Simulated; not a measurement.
# V_O (site 1) (0) in a 96-atom cell of HfO2 (P2_1/c), part 2 of 2

How does the lattice of HfO2 (P2_1/c) respond to V_O (site 1) at charge 0, and which states lie at the filling edge? The model is a cell of 96 host atoms with 1 O taken out.

Plane-wave PAW DFT, r2SCAN; relaxation and single points of a defect supercell.

So far: Set-up; Geometry, r2SCAN.

## Step 3: Single point on the relaxed structure

Level of this step: plane-wave PAW DFT, r2SCAN; single point of a neutral defect supercell on the structure relaxed with r2SCAN; PAW set soft_1.

The relaxed structure is kept and the sampling changed to a 2×2×2 shifted mesh. This run also reports how far each state near the gap is spread.

The sampling is now a 2×2×2 shifted mesh.

q0.point/input.yaml reads:

```yaml
crystal:
  checkpoint: "../q0.relax.run"
  host: checkpoint
basis:
  ecutwfc: 500
  xc_grid: 2
hamiltonian:
  xc: r2scan
  pseudopotentials: { kind: paw, paw: { folder: soft_1 } }
kpoints:
  mp_grid: { grid: [2, 2, 2], shift: [0.5, 0.5, 0.5] }
scf:
  occupations: { method: fermi_dirac, width: 0.01 }
  max_iter: 80
output:
  forces: true
  eigenvalues: true
  charged_corrections:
    epsilon: [[5.04, 0.0, 0.14], [0.0, 5.07, 0.0], [0.14, 0.0, 4.75]]
    static_epsilon: [[20.65, 0.0, 1.35], [0.0, 18.84, 0.0], [1.35, 0.0, 15.26]]
    defect_position: [0.534971, 0.583262, 0.422132]
  eigenstates: { localisation: true }
  populations: true
  band_densities: [{ bands: [v1, v1] }, { bands: [c1, c1] }]
  write_density: true
  write_potential: true
  volumetric_format: npy
  elf: true
checkpoint:
  read: "../q0.relax.run"
  write: "../q0.point.run"
  compress: false
  write_wavefunctions: false
  write_every: 100000
```

Run with:

```bash
$ dft run input.yaml --threads 10 --pin off --max-ram 37683MiB --backend cuda --events-out ev --progress --plain --runs-dir out
```

Numbers of over 12 decimals in the logs are rounded to 6 here.

What it wrote:

```text
[...]
crystal.checkpoint: the structure is that of <dir>, a `relax` run, at its step 6: its result, under r2scan at a charge of 0 e; 95 atoms read, 0 with a starting moment; crystal.structure_sha256 for this input is
[...]
GPU FFT provider: cuFFT
GPU libraries: cuBLAS 13.8.2, cuFFT 12.4.0, cuSOLVER 12.3.4
Crystal: 95 atoms, lattice volume = 1107.655 Å³
Basis set: ecut = 500 eV, 28081 PW (Γ), exchange–correlation on 150×160×160 points (8 copies of the dense FFT grid, shifted against one another)
Bands: 726, of which v1, the nominal top of the filled ones, is band 605 counted from 1 (604 counted from 0)
Symmetry: 1 space group operations
[...]
k-points: 4 of 8 (time reversal used)
[...]
Stability of the state it starts from, as read at its close in the unpolarized treatment: not read negative (Ritz values of 1 − χ₀K, real part plus size of imaginary part, from 1.0 to 1.3, by its mixing steps under no symmetry)
[...]
GPU buffer pool allocated for 480000 grid points (all kernels)
[...]
SCF iter   4: F=-539496.247868 eV  HF=-539496.247868 eV  |F-HF|=5.22e-8  |Δ(HF+E_count)|=   1.25e-7  Δρ=3.03e-6  dr2=9.58e-8  dr2_τ=5.79e-9  ethr=8.26e-12  ⟨swp⟩=8.0  Hψ=20562  notcnv=0
SCF 1 converged in 4 iterations: F = -539496.247868 eV  dr2 = 9.58e-8
[...]
SCF converged after 4 iterations
Free energy (F): -539496.247868 eV
[...]
Internal energy: -539496.247868 eV  (E = F + TS)
E sigma→0 (E₀):  -539496.247868 eV
Fermi energy:    16.323824 eV
[...]
--- Forces (eV/Å), atoms counted from 1 ---
  atom   1  Hf    -0.00512504    -0.00934808    -0.00521988
  atom   2  Hf    -0.01169386    -0.00175768    -0.01669200
  [... 8 atoms left out ...]
  atom  11  O     -0.00095722     0.00803088     0.00518476
  [... 10 atoms left out ...]
  atom  22  O      0.00609262     0.01310149    -0.00598687
  [... 7 atoms left out ...]
  atom  30  O      0.01078610    -0.00747696    -0.00001815
  [... 4 atoms left out ...]
  atom  35  O      0.00443662    -0.00750828     0.00467477
  [... 37 atoms left out ...]
  atom  73  Hf     0.00083094     0.01414248    -0.00212131
  [... 7 atoms left out ...]
  atom  81  O     -0.00344050    -0.00246451     0.01197082
  [... 5 atoms left out ...]
  atom  87  Hf    -0.00159763    -0.00721133     0.00901471
  [... 2 atoms left out ...]
  atom  90  O     -0.01127991    -0.00366984    -0.00029101
  [... 1 atom left out ...]
  atom  92  O      0.00921137    -0.00875944    -0.02240458
  [... 3 atoms left out ...]
  max |Σ_I F_I| component: 2.98e-3 eV/Å
--- Band table (eV) ---
[...]
[... further k-points left out ...]
--- Löwdin populations: 95 sites ---
  site symbol       q [e]
     0     Hf     24.4965
     1     Hf     24.6966
  [... 8 atoms left out ...]
    10      O      6.6767
  [... 10 atoms left out ...]
    21      O      6.6625
  [... 7 atoms left out ...]
    29      O      6.7211
  [... 4 atoms left out ...]
    34      O      6.6758
  [... 37 atoms left out ...]
    72     Hf     24.6992
  [... 7 atoms left out ...]
    80      O      6.6724
  [... 5 atoms left out ...]
    86     Hf     24.7201
  [... 2 atoms left out ...]
    89      O      6.7040
  [... 1 atom left out ...]
    91      O      6.6715
  [... 3 atoms left out ...]
  spilling = 0.002755 (of n_electrons = 1210.000000)
--- Band densities, each state counted as filled ---
  window                                       electrons  max residual (eV)  cut levels
  bands: [v1, v1]                               2.000000             1.1e-9           0
  bands: [c1, c1]                               2.000000             5.2e-5           0
```

Wall time 12 s (1 × NVIDIA H100 80GB HBM3 with 10 threads of AMD EPYC 7R13 (Zen 3), shared host); peak memory 4 GiB; 62 s of CPU time.

Under r2SCAN at a 2×2×2 shifted mesh the largest force component on this structure is 0.02 eV/Å.

States next to the filling edge at the first k-point, on the run's own zero (eigenstates.tsv). The participation number counts the atoms that a state is spread over, of 95; bands count from 0.

| spin | band | energy (eV) | occupation | participation | largest share on | share |
| --- | --- | --- | --- | --- | --- | --- |
| both | 599 | 12.057 | 2.00 | 42.6 | O57 | 0.04 |
| both | 600 | 12.133 | 2.00 | 60.1 | O69 | 0.03 |
| both | 601 | 12.169 | 2.00 | 34.9 | O94 | 0.04 |
| both | 602 | 12.309 | 2.00 | 17.9 | O72 | 0.10 |
| both | 603 | 12.418 | 2.00 | 20.4 | O12 | 0.06 |
| both | 604 | 15.440 | 2.00 | 6.9 | Hf73 | 0.23 |
| both | 605 | 17.246 | 0.00 | 28.3 | Hf73 | 0.14 |
| both | 606 | 17.301 | 0.00 | 63.5 | Hf73 | 0.03 |
| both | 607 | 17.417 | 0.00 | 53.7 | Hf73 | 0.06 |
| both | 608 | 17.504 | 0.00 | 51.7 | Hf2 | 0.07 |
| both | 609 | 17.649 | 0.00 | 61.8 | Hf2 | 0.04 |

Under r2SCAN at the first k-point of a 2×2×2 shifted mesh, the highest filled state is spread over 7 of 95 atoms, and the lowest empty one, 1.81 eV above it, is spread over 28 of 95 atoms.

Valence electrons by atom (Löwdin), nearest atoms first, with the excess over far atoms of the same element, which can also hold differences between inequivalent host sites (the log counts sites from 0):

```csv
atom,distance from the centre (Å),electrons,excess
Hf73,1.98,24.699,0.205
Hf2,2.02,24.697,0.202
Hf87,2.13,24.720,0.226
O90,2.48,6.704,0.004
O22,2.52,6.662,-0.038
O81,2.71,6.672,-0.028
O92,2.78,6.672,-0.029
O35,2.78,6.676,-0.024
```

Smooth density of the highest filled band in the ab plane at fractional z = 0.422, through the centre, with atoms of Hf and O within 0.45 Å of it.

Values in Å⁻³, 13 rows by 16 columns, each cell a mean:
```
0.00 0.00 0.00 0.00 0.00 0.00 0.00 0.00 0.00 0.00 0.00 0.00 0.00 0.00 0.00 0.00
0.00 0.00 0.00 0.00 0.00 0.00 0.00 0.00 0.00 0.00 0.00 0.00 0.00 0.00 0.00 0.00
0.00 0.00 0.00 0.00 0.00 0.00 0.00 0.00 0.00 0.00 0.00 0.00 0.00 0.00 0.00 0.00
0.00 0.00 0.00 0.00 0.00 0.00 0.00 0.02 0.04 0.03 0.02 0.02 0.00 0.00 0.00 0.00
0.00 0.00 0.00 0.00 0.00 0.00 0.02 0.07 0.13 0.16 0.05 0.01 0.00 0.00 0.00 0.00
0.00 0.00 0.00 0.00 0.00 0.00 0.04 0.15 0.17 0.14 0.06 0.01 0.00 0.00 0.00 0.00
0.00 0.00 0.00 0.00 0.01 0.03 0.02 0.08 0.09 0.07 0.03 0.01 0.00 0.00 0.00 0.00
0.00 0.00 0.00 0.00 0.01 0.02 0.01 0.00 0.01 0.01 0.00 0.00 0.00 0.00 0.00 0.00
0.00 0.00 0.00 0.00 0.00 0.00 0.00 0.00 0.00 0.00 0.00 0.00 0.00 0.00 0.00 0.00
0.00 0.00 0.00 0.00 0.00 0.00 0.00 0.00 0.00 0.00 0.00 0.00 0.00 0.00 0.00 0.00
0.00 0.00 0.00 0.00 0.00 0.00 0.00 0.00 0.00 0.00 0.00 0.00 0.00 0.00 0.00 0.00
0.00 0.00 0.00 0.00 0.00 0.00 0.00 0.00 0.00 0.00 0.00 0.00 0.00 0.00 0.00 0.00
0.00 0.00 0.00 0.00 0.00 0.00 0.00 0.00 0.00 0.00 0.00 0.00 0.00 0.00 0.00 0.00
```
Columns run along a (10.2 Å), rows up along b (10.4 Å). Atoms in or near the plane, at fractional coordinates: Hf at (0.36, 0.48), O at (0.03, 0.08), Hf at (0.36, 0.98), O at (0.03, 0.58), Hf at (0.86, 0.48), O at (0.53, 0.08), Hf at (0.86, 0.98).

Smooth density of the lowest empty band in the ab plane at fractional z = 0.422, through the centre, with atoms of Hf and O within 0.45 Å of it.

Values in units of 1e-2 Å⁻³, 13 rows by 16 columns, each cell a mean:
```
0.1 0.0 0.0 0.1 0.6 1.1 0.6 0.4 0.1 0.0 0.0 0.0 0.3 0.5 0.5 0.6
0.0 0.0 0.1 0.0 0.1 0.9 0.7 0.1 0.0 0.1 0.2 0.1 0.2 0.7 0.3 0.0
0.0 0.1 0.3 0.1 0.2 0.3 0.2 0.1 0.4 0.4 0.7 0.2 0.2 0.3 0.2 0.0
0.1 0.5 0.5 0.1 0.2 0.1 0.1 0.5 2.1 4.8 1.5 0.2 0.2 0.2 0.1 0.0
0.1 0.1 0.2 0.1 0.0 0.2 0.6 0.8 0.9 0.7 0.8 0.6 0.0 0.1 0.2 0.1
0.2 0.1 0.1 0.1 0.1 0.8 2.4 0.6 0.1 0.3 1.0 0.9 0.3 0.3 0.6 0.1
0.1 0.0 0.0 0.1 1.1 1.4 0.8 0.6 0.3 0.5 0.6 0.7 1.0 0.8 1.2 1.2
0.1 0.0 0.0 0.0 0.1 0.9 0.6 0.3 0.2 0.1 0.1 0.1 0.1 0.5 0.6 0.6
0.0 0.1 0.1 0.1 0.1 0.5 0.3 0.0 0.0 0.0 0.2 0.1 0.1 0.2 0.1 0.0
0.2 0.4 0.3 0.1 0.1 0.1 0.1 0.0 0.2 0.4 0.2 0.2 0.2 0.1 0.0 0.0
0.1 0.3 0.2 0.1 0.0 0.1 0.1 0.0 0.2 0.3 0.4 0.2 0.1 0.1 0.1 0.0
0.1 0.0 0.2 0.1 0.0 0.3 0.6 0.1 0.1 0.1 0.3 0.2 0.0 0.2 0.4 0.1
0.1 0.0 0.1 0.1 0.5 0.8 1.1 0.2 0.1 0.0 0.1 0.1 0.4 0.4 0.6 0.1
```
Columns run along a (10.2 Å), rows up along b (10.4 Å). Atoms in or near the plane, at fractional coordinates: Hf at (0.36, 0.48), O at (0.03, 0.08), Hf at (0.36, 0.98), O at (0.03, 0.58), Hf at (0.86, 0.48), O at (0.53, 0.08), Hf at (0.86, 0.98).

Valence density in the ab plane at fractional z = 0.422, through the centre, with atoms of Hf and O within 0.45 Å of it. It is the smooth field of the valence electrons, not physical close to the nuclei.

Values in e/Å³, 13 rows by 16 columns, each cell a mean:
```
 0  0  0  0  1 11 12  1  0  0  0  0  1 11 11  1
 0  0  0  1  1  0  0  0  0  0  0  1  1  0  0  0
 0  0  1  1  0  0  0  0  0  0  1  1  0  0  0  0
 0  1  2  1  0  0  0  0  0  1  3  1  0  0  0  0
 2  1  0  0  0  0  0  0  0  0  1  0  0  0  0  0
 5  2  0  0  0  1  1  0  0  0  0  0  0  1  1  1
 1  0  0  0  1 13 15  1  0  0  0  0  1 14 14  1
 0  0  0  1  1  3  3  0  0  0  0  1  1  3  3  0
 0  0  0  1  0  0  0  0  0  0  0  1  0  0  0  0
 0  1  2  1  0  0  0  0  0  1  2  1  0  0  0  0
 0  1  1  1  0  0  0  0  0  1  1  1  0  0  0  0
 5  2  0  0  0  0  0  1  5  2  0  0  0  0  0  1
 2  1  0  0  0  6  6  1  2  1  0  0  0  6  6  1
```
Columns run along a (10.2 Å), rows up along b (10.4 Å). Atoms in or near the plane, at fractional coordinates: Hf at (0.36, 0.48), O at (0.03, 0.08), Hf at (0.36, 0.98), O at (0.03, 0.58), Hf at (0.86, 0.48), O at (0.53, 0.08), Hf at (0.86, 0.98).

## Step 4: Outcome

* charge: 0
* total moment: none, the run has no spin polarisation
* energy gained in the first finished relaxation of this state as set up: 2.16 eV, from the randomly displaced start
* largest displacement from the ideal sites: 0.08 Å
* atoms nearest to the centre: Hf 1.98, Hf 2.02, Hf 2.13, O 2.48, O 2.52, O 2.71 Å
* highest filled state at the first k-point: spread over 7 of 95 atoms
* lowest empty state at the first k-point: 1.81 eV above it, spread over 28 of 95 atoms

**Reading.** At charge 0 the cell relaxes by 2.16 eV from its start (a figure that depends in part on that start) in its first finished relaxation; after the last one (r2SCAN) atoms stand up to 0.08 Å from the ideal sites; at the first k-point the highest filled state is spread over 7 of 95 atoms and the lowest empty one lies 1.81 eV above it. place-levels (r2SCAN) holds charge 0 at 0 μB, and puts (+1/0) at 3.38 eV and (0/−1) at 4.58 eV above the valence top, with a gap of 4.60 eV. The energy fell by 2.161 eV from the randomly displaced start; against the sites as typed, O81 ends farthest off, by 0.08 Å, once the mean shift is taken out. Limits: r2SCAN makes the gap too small and tends to spread out bound carriers; spin–orbit coupling, which can matter with heavy atoms, is left out.

[Logs are printed without paths, hosts, clocks, repeated set-up lines and the standing remarks that a program may print on its own settings, such as how far it seeks lower states.]

[Hosts, paths, dates, database ids (printed as entryN), source tags and the programs' standing remarks are cut or masked in the printed files.]

[A defect's name tells the site on which it was built; relaxed atoms can leave that site.]

[For some hosts the program warned that the k-mesh of the response run may be too coarse for force constants and the static dielectric constant; such warnings are not shown here.]
